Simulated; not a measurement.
# Magnetic state of CoO from several starts

Wanted: the moments of CoO and the energy of each order that was tried.

Main program and level: unnamed code; PBEsol with U = 3.5 eV on Co d; plane-wave spin-polarised DFT, collinear, default PAW files, self-consistent single point.

## 1. The starting structure

The structure is tetragonal, space group I4/mmm (No. 139). Conventional cell: a = 3.016 Å, b = 3.016 Å, c = 4.214 Å, α = 90.00°, β = 90.00°, γ = 90.00°. Nearest to Co lie 6 O at 2.11 to 2.13 Å. Nearest to O lie 6 Co at 2.11 to 2.13 Å. Farther neighbours and most contacts between anions are not listed.

## 2. Run 1 (ferro +)

A self-consistent run from these starting moments shows which magnetic state they lead to.

All moments start parallel, the simplest order.

Input file input.yaml:

```yaml
crystal:
  lattice:
    - [-1.508, 1.508, 2.1072475377]
    - [1.508, -1.508, 2.1072475377]
    - [1.508, 1.508, -2.1072475377]
  atoms:
    - { symbol: Co, position: [0.0, 0.0, 0.0], spin: 3.0 }
    - { symbol: O, position: [0.5, 0.5, 0.0] }
magnetization:
  spin_polarized: true
kpoints:
  mp_grid: { grid: [14, 14, 14] }
hamiltonian:
  xc: pbesol
  hubbard: { sites: [{ species: Co, l: d, u_eff: 3.5 }] }
scf:
  occupations: { method: fermi_dirac, width: 0.02 }
checkpoint:
  write: ground.run
  compress: false
  write_wavefunctions: false
  write_every: 100000
```

On the command line:

```
$ dft run input.yaml --threads 4 --pin off --max-ram 8192MiB --backend cpu --events-out ev --progress --plain --runs-dir out
```

Numbers of over 12 decimals in the logs are rounded to 6 here.

The program printed:

```text
Co: projections on atomic orbitals take those of the free atom [Ne] 3s2 3p6 3d7 4s2, of charge +0.00 (hamiltonian.pseudopotentials.projection_atoms); the dataset's partial waves leave at most 1.4e-6 of an orbital's norm unspanned inside its sphere
O: projections on atomic orbitals take those of the free atom [He] 2s2 2p4, of charge +0.00 (hamiltonian.pseudopotentials.projection_atoms); the dataset's partial waves leave at most 1.9e-8 of an orbital's norm unspanned inside its sphere
Engine: dft, x86_64-unknown-linux-gnu
Pseudopotentials: kind: paw
Pseudopotential: Co, paw, valence charge 17, recommended cutoff 420 eV (normal), Co.paw
Pseudopotential: O, paw, valence charge 6, recommended cutoff 420 eV (normal), O.paw
Functional definition: PBEsol
  exchange = pbesol_x
  correlation = pbesol_c
Crystal: 2 atoms, lattice volume = 19.168 Å³
Basis set: ecut = 420 eV, 339 PW (Γ)
Bands: 17, of which v1, the nominal top of the filled ones, is band 12 counted from 1 (11 counted from 0)
Symmetry: 16 space group operations
Space group: I4/mmm (ITA 139), of the structure as read, at distance tolerance 2.7e-5 Å
Magnetic group: BNS 139.531 (UNI 1191), of the structure as read, at distance tolerance 2.7e-5 Å
k-points: 244 of 2744
Non-local potential: Co, projectors of the file, l = 0: 3, l = 1: 2, l = 2: 3, l = 3: 1
Non-local potential: O, projectors of the file, l = 0: 2, l = 1: 2, l = 2: 1
PAW form: soft (Blöchl's): semilocal exchange-correlation on the pseudo side does not see the compensation charge
PAW frozen core: Co, regenerated for the run's functional, and the local potential with it (the file was generated under x = pbe(κ = 0.804, μ = 0.219515), c = pbe(β = 0.066725))
PAW frozen core: O, regenerated for the run's functional, and the local potential with it (the file was generated under x = pbe(κ = 0.804, μ = 0.219515), c = pbe(β = 0.066725))
PAW one-centre angular grid: Co, 590 points (default); XC on 64 Gauss nodes
PAW one-centre angular grid: O, 110 points (default); XC on 64 Gauss nodes
Initial density: superposition of atomic densities (chi_scale 0.1, normalization cell, long waves kept (reshape's long-wave potential 0.00 eV rms))
Starting moments: Σ|m| = 3 μB on 1 of 2 sites
Initial wavefunctions: pseudopotential atomic-orbital guess
Functional: x = pbesol(κ = 0.804, μ = 0.123457), c = pbesol(β = 0.046)
SCF iter   1: F=—  HF=-5651.915130 eV  |F-HF|=—  |Δ(HF+E_count)|=         —  Δρ=3.41e-1 (↑1.02e-1 ↓3.41e-1)  dr2=2.72e1  dr2_m=3.54e0  M=1.629 μB ∫|m|=1.629 μB  β_m=0.30  ethr=3.10e-3  ⟨swp⟩=5.0  Hψ=36838  notcnv=0
preconditioner: auto → none  [metal: Δε(μ)=0.003 eV  Ē_g=14.628 eV  σ=0.020 eV  W_gap=0.03  n_scr=8 (ndim 8)  ℏωp=32.8 eV  f_vac=0.000  D(μ)=4.46/eV (n_scr^D=88)  sad-step TF]
SCF iter   2: F=—  HF=-5650.198039 eV  |F-HF|=—  |Δ(HF+E_count)|=    1.72e0  Δρ=1.08e-1 (↑5.66e-2 ↓1.08e-1)  dr2=1.33e0  dr2_m=5.94e-1  M=3.000 μB ∫|m|=3.001 μB  β_m=1.00  ethr=3.10e-3  ⟨swp⟩=3.0  Hψ=22244  notcnv=0  defer=345
SCF iter   3: F=—  HF=-5650.102041 eV  |F-HF|=—  |Δ(HF+E_count)|=   9.60e-2  Δρ=3.55e-2 (↑3.55e-2 ↓3.34e-2)  dr2=3.14e-1  dr2_m=6.85e-3  M=3.000 μB ∫|m|=3.008 μB  β_m=1.00  ethr=3.10e-3  ⟨swp⟩=2.5  Hψ=17825  notcnv=0  defer=275
SCF iter   4: F=—  HF=-5650.345387 eV  |F-HF|=—  |Δ(HF+E_count)|=   2.43e-1  Δρ=1.69e-2 (↑8.44e-3 ↓1.69e-2)  dr2=3.35e-2  dr2_m=8.82e-3  M=2.993 μB ∫|m|=3.003 μB  β_m=0.30  ethr=1.37e-3  ⟨swp⟩=2.2  Hψ=16780  notcnv=0  defer=277
Mixer restart at iter 4: flushing history
spin-set hold released at iteration 4 (site moments contracting): the magnetisation degrees of freedom join the quasi-Newton model from the next iteration; the mixer history was flushed
SCF iter   5: F=—  HF=-5650.495332 eV  |F-HF|=—  |Δ(HF+E_count)|=   1.50e-1  Δρ=2.82e-2 (↑8.06e-3 ↓2.82e-2)  dr2=5.49e-2  dr2_m=3.04e-2  M=3.000 μB ∫|m|=3.013 μB  β_m=0.65  ethr=1.46e-4  ⟨swp⟩=2.8  Hψ=16623  notcnv=0  defer=303
SCF iter   6: F=—  HF=-5650.738764 eV  |F-HF|=—  |Δ(HF+E_count)|=   2.43e-1  Δρ=1.85e-2 (↑6.08e-3 ↓1.85e-2)  dr2=2.90e-2  dr2_m=1.39e-2  M=2.998 μB ∫|m|=3.011 μB  β_m=0.82  ethr=1.46e-4  ⟨swp⟩=2.8  Hψ=17027  notcnv=0  defer=306
SCF iter   7: F=—  HF=-5650.874005 eV  |F-HF|=—  |Δ(HF+E_count)|=   1.35e-1  Δρ=3.10e-2 (↑1.74e-2 ↓3.10e-2)  dr2=3.23e-1  dr2_m=9.08e-3  M=3.000 μB ∫|m|=3.020 μB  β_m=0.61  ethr=1.26e-4  ⟨swp⟩=3.0  Hψ=21328  notcnv=0  defer=307  recentre
SCF iter   8: F=—  HF=-5650.803918 eV  |F-HF|=—  |Δ(HF+E_count)|=   7.01e-2  Δρ=3.02e-3 (↑7.79e-4 ↓3.02e-3)  dr2=1.00e-3  dr2_m=6.03e-4  M=3.000 μB ∫|m|=3.015 μB  β_m=0.80  ethr=1.26e-4  ⟨swp⟩=3.0  Hψ=19845  notcnv=0  defer=308
SCF iter   9: F=—  HF=-5650.803989 eV  |F-HF|=—  |Δ(HF+E_count)|=   7.15e-5  Δρ=4.15e-4 (↑3.93e-4 ↓4.15e-4)  dr2=7.60e-5  dr2_m=1.22e-5  M=3.000 μB ∫|m|=3.015 μB  β_m=0.74  ethr=4.37e-6  ⟨swp⟩=2.0  Hψ=12861  notcnv=0  defer=308
[...]
SCF 1 converged in 13 iterations: F = -5650.803975 eV  dr2 = 4.95e-9
  greatest PAW one-centre occupation: 1.004 electrons in one spin orbital (limit 2), on the Co atom at site 0 (counted from 0), in its partial waves of l = 1
Symmetry: 4 space group operations
k-points: 744 of 2744
Initial density: read from a saved state, or passed on in memory by an earlier SCF of this step, an earlier step, the calling program or the single point that the run made first
Starting moments: Σ|m| = 3 μB on 1 of 2 sites; this step starts from the density that it was given
[...]
preconditioner: auto → none  [insulator: Δε(μ)=1.036 eV  Ē_g=14.755 eV  σ=0.020 eV  W_gap=1.00  n_scr=8 (ndim 8)  ℏωp=32.8 eV  f_vac=0.000  D(μ)=0.00/eV (n_scr^D=0)  ε∞_Penn≈6.0]
[...]
SCF 2 converged in 6 iterations: F = -5651.385167 eV  dr2 = 1.77e-9
[...]
preconditioner: auto → none  [insulator: Δε(μ)=1.133 eV  Ē_g=14.774 eV  σ=0.020 eV  W_gap=1.00  n_scr=8 (ndim 8)  ℏωp=32.8 eV  f_vac=0.000  D(μ)=0.00/eV (n_scr^D=0)  ε∞_Penn≈5.9]
SCF iter   2: F=-5651.385167 eV  HF=-5651.385167 eV  |F-HF|=2.78e-10  |Δ(HF+E_count)|=   1.01e-9  Δρ=3.15e-6 (↑2.78e-6 ↓3.15e-6)  dr2=6.93e-10  dr2_m=1.24e-9  M=3.000 μB ∫|m|=3.007 μB  ethr=7.61e-12  ⟨swp⟩=4.0  Hψ=75545  notcnv=0
SCF 3 converged in 2 iterations: F = -5651.385167 eV  dr2 = 6.93e-10
Initial wavefunctions: those read from a saved state, or passed on in memory by an earlier step or the calling program
iter 1 solved again at ethr=3.01e-12 eV; its pass at ethr=4.35e-6 eV (dr2=6.93e-10 eV) is discarded
SCF iter   1: F=—  HF=-5651.385167 eV  |F-HF|=—  |Δ(HF+E_count)|=         —  Δρ=3.14e-6 (↑2.78e-6 ↓3.14e-6)  dr2=6.93e-10  dr2_m=1.24e-9  M=3.000 μB ∫|m|=3.007 μB  ethr=3.01e-12  ⟨swp⟩=1.0  Hψ=152435  notcnv=0
SCF iter   2: F=—  HF=-5651.385166 eV  |F-HF|=—  |Δ(HF+E_count)|=   4.08e-7  Δρ=2.71e-5 (↑5.16e-6 ↓2.71e-5)  dr2=4.03e-8  dr2_m=3.36e-8  M=3.000 μB ∫|m|=3.007 μB  ethr=4.35e-10  ⟨swp⟩=1.5  Hψ=112849  notcnv=0
SCF iter   3: F=-5651.385167 eV  HF=-5651.385167 eV  |F-HF|=5.56e-9  |Δ(HF+E_count)|=   4.12e-7  Δρ=3.96e-6 (↑2.64e-6 ↓3.96e-6)  dr2=5.92e-9  dr2_m=1.39e-10  M=3.000 μB ∫|m|=3.007 μB  ethr=4.35e-10  ⟨swp⟩=1.0  Hψ=56544  notcnv=0
an SCF along what the orbitals of the run's state read of its open shells (or to have them read: on a GPU, or by another smearing), with 12 of the crystal's symmetry operations given up (744 k-points in place of 244), reached no lower state that the run goes on to. This is no proof of a minimum
Symmetry: 2 space group operations
k-points: 1376 of 2744
iter 1 solved again at ethr=3.02e-12 eV; its pass at ethr=4.35e-6 eV (dr2=6.94e-10 eV) is discarded
SCF iter   1: F=—  HF=-5651.385167 eV  |F-HF|=—  |Δ(HF+E_count)|=         —  Δρ=3.14e-6 (↑2.78e-6 ↓3.14e-6)  dr2=6.94e-10  dr2_m=1.24e-9  M=3.000 μB ∫|m|=3.007 μB  ethr=3.02e-12  ⟨swp⟩=1.0  Hψ=282033  notcnv=0
SCF iter   2: F=—  HF=-5651.385166 eV  |F-HF|=—  |Δ(HF+E_count)|=   6.79e-7  Δρ=5.12e-5 (↑3.53e-5 ↓5.12e-5)  dr2=5.71e-7  dr2_m=5.61e-8  M=3.000 μB ∫|m|=3.007 μB  ethr=4.35e-6  ⟨swp⟩=1.0  Hψ=205616  notcnv=0
SCF iter   3: F=—  HF=-5651.385167 eV  |F-HF|=—  |Δ(HF+E_count)|=   6.81e-7  Δρ=1.25e-5 (↑1.00e-5 ↓1.25e-5)  dr2=5.90e-8  dr2_m=1.11e-9  M=3.000 μB ∫|m|=3.007 μB  ethr=4.35e-10  ⟨swp⟩=1.5  Hψ=113625  notcnv=0
SCF iter   4: F=-5651.385167 eV  HF=-5651.385167 eV  |F-HF|=4.31e-10  |Δ(HF+E_count)|=  1.82e-10  Δρ=1.46e-6 (↑9.70e-7 ↓1.46e-6)  dr2=5.74e-10  dr2_m=3.32e-11  M=3.000 μB ∫|m|=3.007 μB  ethr=3.27e-10  ⟨swp⟩=1.0  Hψ=104576  notcnv=0
an SCF along what the orbitals of the run's state read of its open shells (or to have them read: on a GPU, or by another smearing), with 14 of the crystal's symmetry operations given up (1376 k-points in place of 244), reached no lower state that the run goes on to. This is no proof of a minimum
SCF converged after 2 iterations
Stability not told: the lowest value that the SCF's own minimisation read on its close, 5.2e-2 (residual 2.2e-4), is positive but too near zero to vouch for directions that it does not look along: no lower mode is shown, and none is ruled out
Magnetization: 3.0000 μB (13.0000 up, 10.0000 down)
Absolute magnetization: 3.0054 μB (∫|ρ↑−ρ↓|, with the PAW one-centre terms)
Spin contamination: 0.0035 ħ² per cell (⟨S²⟩ above its minimum at these occupations)
Per-site moments (μB) at R_I (Å): [(2.585438, 0.869240), (0.237473, 0.869240)]
Free energy (F): -5651.385167 eV
Harris-Foulkes:  -5651.385167 eV  (|F-HF|=2.78e-10)
Internal energy: -5651.385167 eV  (E = F + TS)
E sigma→0 (E₀):  -5651.385167 eV
Fermi energy:    14.111498 eV
--- Per-component energies (eV) ---
  E_band       = -315.864708
  E_kinetic    = 616.771544
  E_local      = -3418.445298  (includes V_loc(G=0)·N_el)
  E_nonlocal   = 516.388003
  E_hartree    = 1399.973755
  E_xc         = -226.388960
  E_vxc        = -292.429625  (∫ρ·V_xc dr)
  E_hubbard    = 0.567662  (on-site DFT+U / exact-exchange correction)
  E_vhub       = -11.621288  (the Hubbard potential's part of the band-sum identity)
  E_paw        = -1638.486621  (= ΣΔE_a)
  E_vpaw       = -526.477676  (= ΣTr[D̂ρ^β])
  E_aug_tail   = 0.002470  (compensation charges beyond the density's cutoff)
  E_ewald      = -2901.991429
  E_core_change = 0.223707  (= ΣΔE_core)
  E_smearing   = -0.000000  (= −TS)
  E_closure    = -0.000000  (closes the sum)
  Σ components = -5651.385167   (vs F -5651.385167, Δ=0.00e0)
--- Band table (eV; the first three rows and the last of 1488) ---
  k-point 0 ↑: bands = [... 8 lower, 9.2398, 9.2704, 11.0077, 11.0661, 11.0930, 14.8283, 30.3466, 31.5129, ... 1 higher]
  k-point 1 ↑: bands = [... 8 lower, 9.1883, 9.2171, 11.0416, 11.1032, 11.1418, 15.3747, 29.2198, 31.0625, ... 1 higher]
  k-point 2 ↑: bands = [... 8 lower, 9.0708, 9.1111, 11.0904, 11.1385, 11.2610, 16.6416, 27.9347, 30.0031, ... 1 higher]
  k-point 743 ↓: bands = [... 8 lower, 10.2948, 12.0977, 15.3815, 15.7060, 16.0459, 20.5423, 24.3501, 26.0594, ... 1 higher]
Occupation matrices written to <dir>
```

Run time: 50 s. Hardware: 4 threads of Intel Xeon 6975P-C (Granite Rapids), shared host; peak memory 2.8 GiB; 3 min of CPU time.

Site moment by atom:

```tsv
atom	site moment (μB)
Co1	2.59
O2	0.24
```

The run ends ferromagnetic, with moments up to 2.59 μB.

## 3. Order 2, typed as antiferro q=(0,0,1/2) +−

Wavevectors q are in fractions of the reciprocal vectors of the first cell as typed.

Now an order with opposed moments, at the same cutoff and smearing.

The shells start from the occupation matrices of the lowest run so far, in the hope that the orders share one orbital state.

This order needs a doubled cell of 4 atoms.

Input file input.yaml:

```yaml
crystal:
  lattice:
    - [-1.508, 1.508, 2.1072475377]
    - [1.508, -1.508, 2.1072475377]
    - [3.016, 3.016, -4.2144950754]
  atoms:
    - { symbol: Co, position: [0.0, 0.0, 0.0], spin: 3.0 }
    - { symbol: Co, position: [0.0, 0.0, 0.5], spin: -3.0 }
    - { symbol: O, position: [0.5, 0.5, 0.0] }
    - { symbol: O, position: [0.5, 0.5, 0.5] }
magnetization:
  spin_polarized: true
kpoints:
  mp_grid: { grid: [14, 14, 7] }
hamiltonian:
  xc: pbesol
  hubbard:
    occupation_matrices:
      a0_more:
        matrix:
          - [0.9961, 0.0, 0.0, 0.0, 0.0]
          - [0.0, 0.998, 0.0, 0.0, 0.0]
          - [0.0, 0.0, 0.998, 0.0, 0.0001]
          - [0.0, 0.0, 0.0, 0.998, 0.0]
          - [0.0, 0.0, 0.0001, 0.0, 0.9964]
      a0_less:
        matrix:
          - [0.1689, -0.0874, 0.0, -0.1309, 0.0]
          - [-0.0874, 0.3345, 0.0, 0.4169, 0.0]
          - [0.0, 0.0, 0.9564, 0.0, -0.1581]
          - [-0.1309, 0.4169, 0.0, 0.6782, 0.0]
          - [0.0, 0.0, -0.1581, 0.0, 0.1634]
    sites:
      - { site: 0, l: d, u_eff: 3.5, starting_ns: [{ spin: up, occupation_matrix: a0_more }, { spin: down, occupation_matrix: a0_less }] }
      - { site: 1, l: d, u_eff: 3.5, starting_ns: [{ spin: up, occupation_matrix: a0_less }, { spin: down, occupation_matrix: a0_more }] }
scf:
  occupations: { method: fermi_dirac, width: 0.02 }
  lower_state_search: "off"
checkpoint:
  write: ground.run
  compress: false
  write_wavefunctions: false
  write_every: 100000
```

The program printed:

```text
Warning: crystal.symmetry: narrowed to the stabiliser of the occupation matrices — unitary ops 8 → 2, anti-unitary 8 → 2; lowered by the specified shells (site 0, l: d), (site 1, l: d); largest admitted image defect 4.4e-16, smallest excluded 6.2e-1 — at a splitting's scale: the group the occupation matrices' own texture admits
[...]
Crystal: 4 atoms, lattice volume = 38.336 Å³
Basis set: ecut = 420 eV, 723 PW (Γ)
Bands: 32, of which v1, the nominal top of the filled ones, is band 23 counted from 1 (22 counted from 0)
Symmetry: 2 space group operations
k-points: 688 of 1372
[...]
Starting moments: Σ|m| = 6 μB on 2 of 4 sites
[...]
the translation (0, 0, 0.5) carries every atom to within crystal.symmetry.tolerance of an atom of its element with the starting moment reversed, but both spin channels are solved: the dense FFT box has an odd point count along it
SCF iter   1: F=—  HF=-11304.542694 eV  |F-HF|=—  |Δ(HF+E_count)|=         —  Δρ=1.69e-1 (↑1.69e-1 ↓1.69e-1)  dr2=2.62e1  dr2_m=2.23e0  M=0.000 μB ∫|m|=4.164 μB  β_m=0.30  ethr=3.10e-3  ⟨swp⟩=5.0  Hψ=161395  notcnv=0
[...]
spin=Collinear: Kerker preconditioning applied to the charge; magnetization (m = ρ↑ − ρ↓) channel mixes plain (no charge-response kernel on spin).
SCF iter   2: F=—  HF=-11302.105384 eV  |F-HF|=—  |Δ(HF+E_count)|=    2.44e0  Δρ=6.56e-2 (↑6.56e-2 ↓6.56e-2)  dr2=8.62e-1  dr2_m=7.86e-1  M=0.000 μB ∫|m|=5.662 μB  β_m=1.00  ethr=3.10e-3  ⟨swp⟩=3.0  Hψ=103649  notcnv=0  defer=3372
[...]
SCF iter  16: F=-11302.731193 eV  HF=-11302.731193 eV  |F-HF|=4.57e-8  |Δ(HF+E_count)|=   1.68e-7  Δρ=7.82e-6 (↑7.75e-6 ↓7.82e-6)  dr2=1.02e-8  dr2_m=1.09e-8  M=0.000 μB ∫|m|=5.707 μB  ethr=1.80e-10  ⟨swp⟩=1.0  Hψ=119800  notcnv=0
SCF 1 converged in 16 iterations: F = -11302.731193 eV  dr2 = 1.02e-8
[...]
SCF converged after 16 iterations
Magnetization: 0.0000 μB (23.0000 up, 23.0000 down)
Absolute magnetization: 5.7086 μB (∫|ρ↑−ρ↓|, with the PAW one-centre terms)
[...]
Per-site moments (μB) at R_I (Å): [(2.577665, 0.869240), (-2.577667, 0.869240), (0.080687, 0.869240), (-0.080686, 0.869240)]
Free energy (F): -11302.731193 eV
[...]
Internal energy: -11302.731193 eV  (E = F + TS)
E sigma→0 (E₀):  -11302.731193 eV
Fermi energy:    14.342896 eV
[...]
--- Specified on-site occupations, and those of the state reported ---
  electrons in the specified blocks: 14.5758 specified, 14.5689 found
  site 1 (l=d) ↑: largest change of an orbital's occupation 0.0070; electrons 2.3014 specified, 2.3014 found; spectral distance 0.0085
  site 0 (l=d) ↓: largest change of an orbital's occupation 0.0070; electrons 2.3014 specified, 2.3014 found; spectral distance 0.0085
[...]
Occupation matrices written to <dir>
```

It took 17 s on 4 threads; peak memory 1.6 GiB; 64 s of CPU time.

Site moment by atom:

```tsv
atom	site moment (μB)
Co1	2.58
Co2	-2.58
O3	0.08
O4	-0.08
```

The run ends antiferromagnetic, with moments up to 2.58 μB, 9.78 meV an atom above the first run in free energy.

## 4. Run 3 (antiferro q=(1/2,1/2,1/2) +−)

The density is converged from the given moments; the state reached depends on that start.

To compare like with like, the orbital state of the lowest run so far is carried over.

The cell is doubled to 4 atoms to hold this order.

This run holds the same structure in another cell (a 2.998 → 5.996 Å, b 2.998 → 4.214 Å, c 5.996 → 3.016 Å, α 119.6 → 90.0°, β 119.6 → 59.8°, γ 90.7 → 45.3°).

input.yaml: that of step 3 with these lines changed.

```diff
@@ -2,10 +2,10 @@
   lattice:
-    - [-1.508, 1.508, 2.1072475377]
-    - [1.508, -1.508, 2.1072475377]
-    - [3.016, 3.016, -4.2144950754]
+    - [-3.016, 3.016, 4.2144950754]
+    - [0.0, 0.0, 4.2144950754]
+    - [0.0, 3.016, 0.0]
   atoms:
     - { symbol: Co, position: [0.0, 0.0, 0.0], spin: 3.0 }
-    - { symbol: Co, position: [0.0, 0.0, 0.5], spin: -3.0 }
+    - { symbol: Co, position: [0.5, 0.0, 0.0], spin: -3.0 }
+    - { symbol: O, position: [0.0, 0.5, 0.0] }
     - { symbol: O, position: [0.5, 0.5, 0.0] }
-    - { symbol: O, position: [0.5, 0.5, 0.5] }
 magnetization:
@@ -13,3 +13,3 @@
 kpoints:
-  mp_grid: { grid: [14, 14, 7] }
+  mp_grid: { grid: [7, 14, 14] }
 hamiltonian:
```

The program printed:

```text
[...]
Crystal: 4 atoms, lattice volume = 38.336 Å³
Basis set: ecut = 420 eV, 727 PW (Γ)
Bands: 32, of which v1, the nominal top of the filled ones, is band 23 counted from 1 (22 counted from 0)
Symmetry: 4 space group operations
k-points: 400 of 1372
[...]
Starting moments: Σ|m| = 6 μB on 2 of 4 sites
[...]
Free energy (F): -11302.729974 eV
[...]
Internal energy: -11302.729974 eV  (E = F + TS)
E sigma→0 (E₀):  -11302.729974 eV
Fermi energy:    14.350964 eV
[...]
--- Specified on-site occupations, and those of the state reported ---
  electrons in the specified blocks: 14.5758 specified, 14.5688 found
[...]
Occupation matrices written to <dir>
[key lines of the parts left out:]
SCF converged after 16 iterations
Magnetization: 0.0000 μB (23.0000 up, 23.0000 down)
```

Run time: 10 s. Hardware: 4 threads; peak memory 1.1 GiB; 38 s of CPU time.

Site moment by atom:

```tsv
atom	site moment (μB)
Co1	2.58
Co2	-2.58
O3	-0.08
O4	0.08
```

The run ends antiferromagnetic, with moments up to 2.58 μB, 10.1 meV an atom above the first run in free energy.

## 5. Order 4, typed as antiferro q=(0,1/2,0) +−

To compare like with like, the orbital state of the lowest run so far is carried over.

This order needs a doubled cell of 4 atoms.

This run holds the same structure in another cell (a 5.996 → 2.998 Å, b 4.214 → 5.996 Å, c 3.016 → 2.998 Å, α 90.0 → 119.6°, β 59.8 → 119.6°, γ 45.3 → 90.7°).

input.yaml, the sections that differ from step 4:

```yaml
crystal:
  lattice:
    - [-1.508, 1.508, 2.1072475377]
    - [3.016, -3.016, 4.2144950754]
    - [1.508, 1.508, -2.1072475377]
  atoms:
    - { symbol: Co, position: [0.0, 0.0, 0.0], spin: 3.0 }
    - { symbol: Co, position: [0.0, 0.5, 0.0], spin: -3.0 }
    - { symbol: O, position: [0.5, 0.25, 0.0] }
    - { symbol: O, position: [0.5, 0.75, 0.0] }
kpoints:
  mp_grid: { grid: [14, 7, 14] }
# magnetization, hamiltonian, scf, checkpoint: as in step 4
```

The program printed:

```text
[...]
Crystal: 4 atoms, lattice volume = 38.336 Å³
Basis set: ecut = 420 eV, 711 PW (Γ)
Bands: 32, of which v1, the nominal top of the filled ones, is band 23 counted from 1 (22 counted from 0)
Symmetry: 4 space group operations
[...]
k-points: 372 of 1372
[...]
Starting moments: Σ|m| = 6 μB on 2 of 4 sites
[...]
Free energy (F): -11302.976431 eV
[...]
Internal energy: -11302.976431 eV  (E = F + TS)
E sigma→0 (E₀):  -11302.976431 eV
Fermi energy:    13.994325 eV
[...]
--- Specified on-site occupations, and those of the state reported ---
  electrons in the specified blocks: 14.5758 specified, 14.6445 found
[...]
Occupation matrices written to <dir>
[key lines of the parts left out:]
SCF converged after 18 iterations
Magnetization: 0.0000 μB (23.0000 up, 23.0000 down)
```

Run time: 9.8 s. Hardware: 4 threads; peak memory 1.1 GiB; 37 s of CPU time.

The run ends antiferromagnetic, with moments up to 2.51 μB, 51.5 meV an atom below the first run in free energy.

(Part 1 of 2 ends here.)

[Logs and program files are shortened in this print: banners, set-up blocks, solver, clock and traceback lines can be left out without a mark of their own.]

[Logs are printed without paths, hosts, clocks, repeated set-up lines and the standing remarks that a program may print on its own settings, such as how far it seeks lower states.]

[Hosts, paths, dates, database ids (printed as entryN), source tags and the programs' standing remarks are cut or masked in the printed files.]

[Where a cell is said to come from a database of computed structures, the database is the Materials Project.]
